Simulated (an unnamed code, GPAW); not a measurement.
# Energy-loss spectra of SiO (model structure) at finite momentum

Aim: the loss function of SiO (model structure) against energy and momentum transfer, as electron energy-loss or inelastic X-ray scattering sees it. The cell was made here by substitution or stacking, whether or not such a phase is known. It was built so: All S replaced by O and Sn replaced by Si in the Cmcm structure of SnS. The cell is first relaxed with the unnamed code.

Method: DFT, PBE, plane-wave PAW (GPAW data sets), scalar-relativistic, RPA, finite momentum transfer, in GPAW 26.7.0.

This is a report of a sequence of runs, with most program output left out.

## (1) Starting point

It takes space group Cmcm (No. 63, orthorhombic). Conventional cell: a = 3.123 Å, b = 8.643 Å, c = 3.145 Å, α = 90.00°, β = 90.00°, γ = 90.00°. Nearest to Si lie 1 O at 1.98 Å. Nearest to O lie 1 Si at 1.98 Å. All S replaced by O and Sn replaced by Si in the Cmcm structure of SnS. Farther neighbours and most contacts between anions are not listed.

## (2) Relaxation

The structure was built or cut out here, so it is relaxed before any spectrum is computed.

This step: DFT, PBE, plane-wave PAW, default files, scalar-relativistic, relaxation (unnamed code).

The input, input.yaml:

```yaml
crystal:
  lattice:
    - [1.56145, -4.32146721, 0.0]
    - [1.56145, 4.32146721, 0.0]
    - [0.0, 0.0, 3.1447332]
  atoms:
    - { symbol: Si, position: [0.12, 0.88, 0.75] }
    - { symbol: Si, position: [0.88, 0.12, 0.25] }
    - { symbol: O, position: [0.349, 0.651, 0.75] }
    - { symbol: O, position: [0.651, 0.349, 0.25] }
kpoints:
  mp_grid: { grid: [8, 8, 7] }
scf:
  occupations: { method: fermi_dirac, width: 0.05 }
hamiltonian:
  xc: pbe
output:
  forces: true
  stress: true
  write_density: true
  write_potential: true
  elf: true
  volumetric_format: npy
relax:
  f_tol: 0.02
  max_steps: 50
  cell: {}
```

Run with:

```
> dft run input.yaml --threads 1 --pin off --max-ram 4096MiB --backend cpu --events-out ev --progress --plain --runs-dir out
```

It took 96 s on 1 thread of Intel Xeon Platinum 8488C (Sapphire Rapids), shared host; peak memory 0.48 GiB.

The steps of the relaxation (22 of 41):

| step | energy less that of the first step (eV) | largest force component (eV/Å) | pressure (GPa) | volume (Å³) |
| --- | --- | --- | --- | --- |
| 1 | 0.0000 | 2.3291 | 4.62 | 42.44 |
| 3 | -0.5993 | 1.0011 | -1.43 | 44.74 |
| 5 | -0.7257 | 0.5104 | -1.98 | 46.65 |
| 7 | -0.7445 | 0.0215 | -0.09 | 46.54 |
| 9 | -0.7444 | 0.0018 | 0.00 | 46.61 |
| 11 | -0.7900 | 0.0621 | 0.39 | 47.36 |
| 12 | -0.7909 | 0.0339 | 0.19 | 48.74 |
| 14 | -0.7630 | 0.2528 | -0.11 | 54.24 |
| 16 | -0.7774 | 0.0328 | -0.23 | 53.28 |
| 18 | -0.7822 | 0.0059 | -0.04 | 52.75 |
| 20* | -0.8312 | 0.0160 | 0.62 | 52.73 |
| 22 | -0.8399 | 0.0230 | 0.30 | 55.93 |
| 24 | -0.8385 | 0.0120 | 0.02 | 56.32 |
| 26* | -0.8601 | 0.0131 | 0.24 | 56.51 |
| 28 | -0.8599 | 0.0067 | -0.01 | 58.65 |
| 30* | -0.8689 | 0.0068 | 0.10 | 58.86 |
| 31 | -0.8677 | 0.0168 | 0.04 | 59.87 |
| 33 | -0.8667 | 0.0009 | 0.00 | 60.26 |
| 35 | -0.8708 | 0.0020 | 0.03 | 60.63 |
| 37 | -0.8697 | 0.0004 | 0.00 | 61.07 |
| 39 | -0.8715 | 0.0017 | 0.01 | 61.33 |
| 41* | -0.8722 | 0.0010 | 0.01 | 61.53 |

Relaxation steps marked * repeat the geometry before them on a plane-wave basis chosen anew for their cell, so energy and pressure can jump there. Other such steps can lie between the rows shown. Relaxation steps 14, 23 were tried and not accepted.

Forces are held to the 8 operations that the run works with; a distortion that breaks them can't arise in this run.

| cell as run | before | after | change |
| --- | --- | --- | --- |
| a (Å) | 4.595 | 6.297 | +37.0 % |
| b (Å) | 4.595 | 6.297 | +37.0 % |
| c (Å) | 3.145 | 3.188 | +1.4 % |
| γ (°) | 140.27 | 150.87 | +7.6 % |
| volume (Å³/atom) | 10.61 | 15.38 | +45.0 % |

The atoms that moved most (Å, as changes of fractional coordinates times the final cell):

| atom | dx | dy | dz | length |
| --- | --- | --- | --- | --- |
| O3 | 0.000 | 0.573 | 0.000 | 0.573 |
| O4 | 0.000 | -0.573 | 0.000 | 0.573 |
| Si1 | 0.000 | -0.464 | 0.000 | 0.464 |
| Si2 | 0.000 | 0.464 | 0.000 | 0.464 |

The relaxed structure:

```
Si O
1.0
     1.58358   -6.09418    0.00000
     1.58358    6.09418    0.00000
     0.00000    0.00000    3.18793
Si O
2 2
Direct
  0.15809 0.84191 0.75000
  0.84191 0.15809 0.25000
  0.30199 0.69801 0.75000
  0.69801 0.30199 0.25000
```

The relaxation ends with a largest force component of 0.0010 eV/Å and a pressure of 0.01 GPa.

## (3) Ground state

The self-consistent density comes first; it also tells whether there is a gap, which decides the occupations and the need for a Drude term.

This step: DFT, PBE, plane-wave PAW (GPAW data sets), scalar-relativistic, ground state (GPAW 26.7.0).

The input, gs.py:

```python
from ase import Atoms
from ase.dft.bandgap import bandgap
from gpaw import GPAW, PW, FermiDirac

atoms = Atoms(['Si', 'Si', 'O', 'O'],
              cell=[[1.583578270700, -6.094183099900, 0.000000000000],
                    [1.583578270700, 6.094183099900, 0.000000000000],
                    [0.000000000000, 0.000000000000, 3.187932869500]],
              scaled_positions=[[0.158087786300, 0.841912213700, 0.750000000000],
                                [0.841912213700, 0.158087786300, 0.250000000000],
                                [0.301990761800, 0.698009238200, 0.750000000000],
                                [0.698009238200, 0.301990761800, 0.250000000000]],
              pbc=[True, True, True])
atoms.calc = GPAW(mode=PW(500), xc='PBE', kpts={'size': (7, 7, 7), 'gamma': True},
                  occupations=FermiDirac(0.05), maxiter=150, txt='gs.txt')
print('energy (eV)', atoms.get_potential_energy())
print('Fermi level (eV)', atoms.calc.get_fermi_level())
print('valence electrons', atoms.calc.get_number_of_electrons())
print('gap (eV)', bandgap(atoms.calc, output=None)[0])
print('direct gap (eV)', bandgap(atoms.calc, direct=True, output=None)[0])
atoms.calc.write('gs.gpw')
```

Run with:

```
> OMP_NUM_THREADS=1 python gs.py
```

This step gave:

* energy: -23.81 eV
* Fermi energy: 4.806 eV
* gap on the k-mesh: 1.795 eV
* direct gap on the mesh: 2.153 eV
* electrons: 20

There is a gap, 1.79 eV on this mesh (points off the mesh can give less).

## (4) Bands for the response

At the fixed density, many empty bands are solved on the mesh of the response, since the spectrum sums over them.

This step: DFT, PBE, plane-wave PAW (GPAW data sets), scalar-relativistic, bands at fixed density (GPAW 26.7.0).

The input, nscf.py:

```python
from ase.dft.bandgap import bandgap
from gpaw import GPAW, FermiDirac

calc = GPAW('gs.gpw').fixed_density(kpts={'size': (8, 8, 8), 'gamma': True}, nbands=47, convergence={'bands': 41},
                                    occupations=FermiDirac(0.001), txt='nscf.txt')
print('gap (eV)', bandgap(calc, output=None)[0])
print('direct gap (eV)', bandgap(calc, direct=True, output=None)[0])
print('top band over the Fermi level (eV)', min(calc.get_eigenvalues(kpt=k)[40] for k in range(len(calc.get_ibz_k_points()))) - calc.get_fermi_level())
calc.write('full.gpw', mode='all')
```

Run with:

```
> OMP_NUM_THREADS=1 python nscf.py
```

Numbers from this step:

- gap on the k-mesh: 1.840 eV
- direct gap on the mesh: 2.247 eV

## (5) Loss at finite momentum

At finite momentum transfer the loss function −Im 1/ε shows plasmons and single-particle transitions.

This step: DFT, PBE, plane-wave PAW (GPAW data sets), scalar-relativistic, RPA, finite momentum transfer (GPAW 26.7.0).

The input, eels.py:

```python
import numpy as np
from gpaw.response.df import DielectricFunction

df = DielectricFunction('full.gpw', frequencies={'type': 'nonlinear', 'domega0': 0.03, 'omega2': 8},
                        ecut=80,
                        eta=0.1,
                        nbands=41,
                        txt='df.txt')
for i, q_c in enumerate([[0.0000000000, 0.1250000000, 0.0000000000], [0.0000000000, 0.2500000000, 0.0000000000], [0.0000000000, 0.3750000000, 0.0000000000], [0.0000000000, 0.5000000000, 0.0000000000]]):
    df.get_eels_spectrum(xc='RPA', q_c=np.array(q_c), filename=f'eels_{i}.csv')
```

Run with:

```
> OMP_NUM_THREADS=1 python eels.py
```

Read-outs, printed or worked out from the files:

* centre of weight of the strongest loss peak in the window: 18.94 eV

The loss function −Im 1/ε(q,E) has structure finer than the step of the table below, so its rows give means over 1 eV, whole bins alone (the curve runs from 0 to 28.7 eV). Peaks (eV: height): q = 0.26 Å⁻¹ 13.1: 1.10, 15.8: 1.50, 19.2: 2.05; q = 0.51 Å⁻¹ 12.4: 1.03, 19.7: 1.79; q = 0.77 Å⁻¹ 12.7: 0.857, 14.8: 1.03, 20.4: 1.45; q = 1.02 Å⁻¹ 15.1: 0.825, 19.8: 1.11, 23.3: 0.969.

The momentum lies along (0.97, 0.25, 0.00); shown as far as the bands summed reach, 29 eV; sum at mesh points, not converged in k. The loss function −Im 1/ε(q,E) by energy loss; means over each step:

| energy loss (eV) | q = 0.26 Å⁻¹ | q = 0.51 Å⁻¹ | q = 0.77 Å⁻¹ | q = 1.02 Å⁻¹ |
| --- | --- | --- | --- | --- |
| 1 | 0.00155 | 0.00128 | 0.00109 | 9.7e-4 |
| 2 | 0.00764 | 0.00430 | 0.00386 | 0.00380 |
| 3 | 0.0441 | 0.0276 | 0.0213 | 0.0211 |
| 4 | 0.152 | 0.102 | 0.0666 | 0.0570 |
| 5 | 0.100 | 0.125 | 0.112 | 0.0805 |
| 6 | 0.0826 | 0.1000 | 0.118 | 0.114 |
| 7 | 0.139 | 0.151 | 0.137 | 0.156 |
| 8 | 0.366 | 0.294 | 0.247 | 0.198 |
| 9 | 0.412 | 0.363 | 0.351 | 0.323 |
| 10 | 0.410 | 0.443 | 0.424 | 0.372 |
| 11 | 0.349 | 0.367 | 0.388 | 0.384 |
| 12 | 0.611 | 0.638 | 0.548 | 0.443 |
| 13 | 0.925 | 0.859 | 0.731 | 0.527 |
| 14 | 0.884 | 0.815 | 0.672 | 0.612 |
| 15 | 1.07 | 0.980 | 0.939 | 0.778 |
| 16 | 1.31 | 1.04 | 0.780 | 0.689 |
| 17 | 1.14 | 1.02 | 0.873 | 0.697 |
| 18 | 1.35 | 1.14 | 0.918 | 0.645 |
| 19 | 1.89 | 1.46 | 1.16 | 0.910 |
| 20 | 1.81 | 1.69 | 1.31 | 1.06 |
| 21 | 1.39 | 1.35 | 1.18 | 0.934 |
| 22 | 0.930 | 0.947 | 0.953 | 0.850 |
| 23 | 0.897 | 0.984 | 1.05 | 0.939 |
| 24 | 0.755 | 0.753 | 0.810 | 0.843 |
| 25 | 0.615 | 0.649 | 0.678 | 0.734 |
| 26 | 0.528 | 0.550 | 0.571 | 0.602 |
| 27 | 0.485 | 0.469 | 0.477 | 0.509 |
| 28 | 0.493 | 0.482 | 0.479 | 0.499 |

## (6) Outcome

| Property | Result |
| --- | --- |
| centre of weight of the strongest loss peak in the window (loss at finite momentum, q = 0.26 per Å) | 18.9 eV |

In words: At q = 0.26 Å⁻¹ the loss function has distinct maxima near 13.1 eV, 15.9 eV, 17.9 eV and 19.2 eV. Loss at finite momentum: the centre of weight of the main loss peak, taken over the points above half height, moves from 18.9 eV at q = 0.26 Å⁻¹ to 20.4 eV at 1.02 Å⁻¹. Heights and fine structure depend on the k-mesh and the broadening typed. The window ends at 29 eV, and stronger loss can lie above it. Excitons are missing, and the PBE gap sets the onset of loss too low as a rule.

[Machine, clock and banner lines and Python warnings are left out of the logs.]

[Logs are printed without paths, hosts, clocks, repeated set-up lines and the standing remarks that a program may print on its own settings, such as how far it seeks lower states.]

[Hosts, paths, dates, database ids (printed as entryN), source tags and the programs' standing remarks are cut or masked in the printed files.]
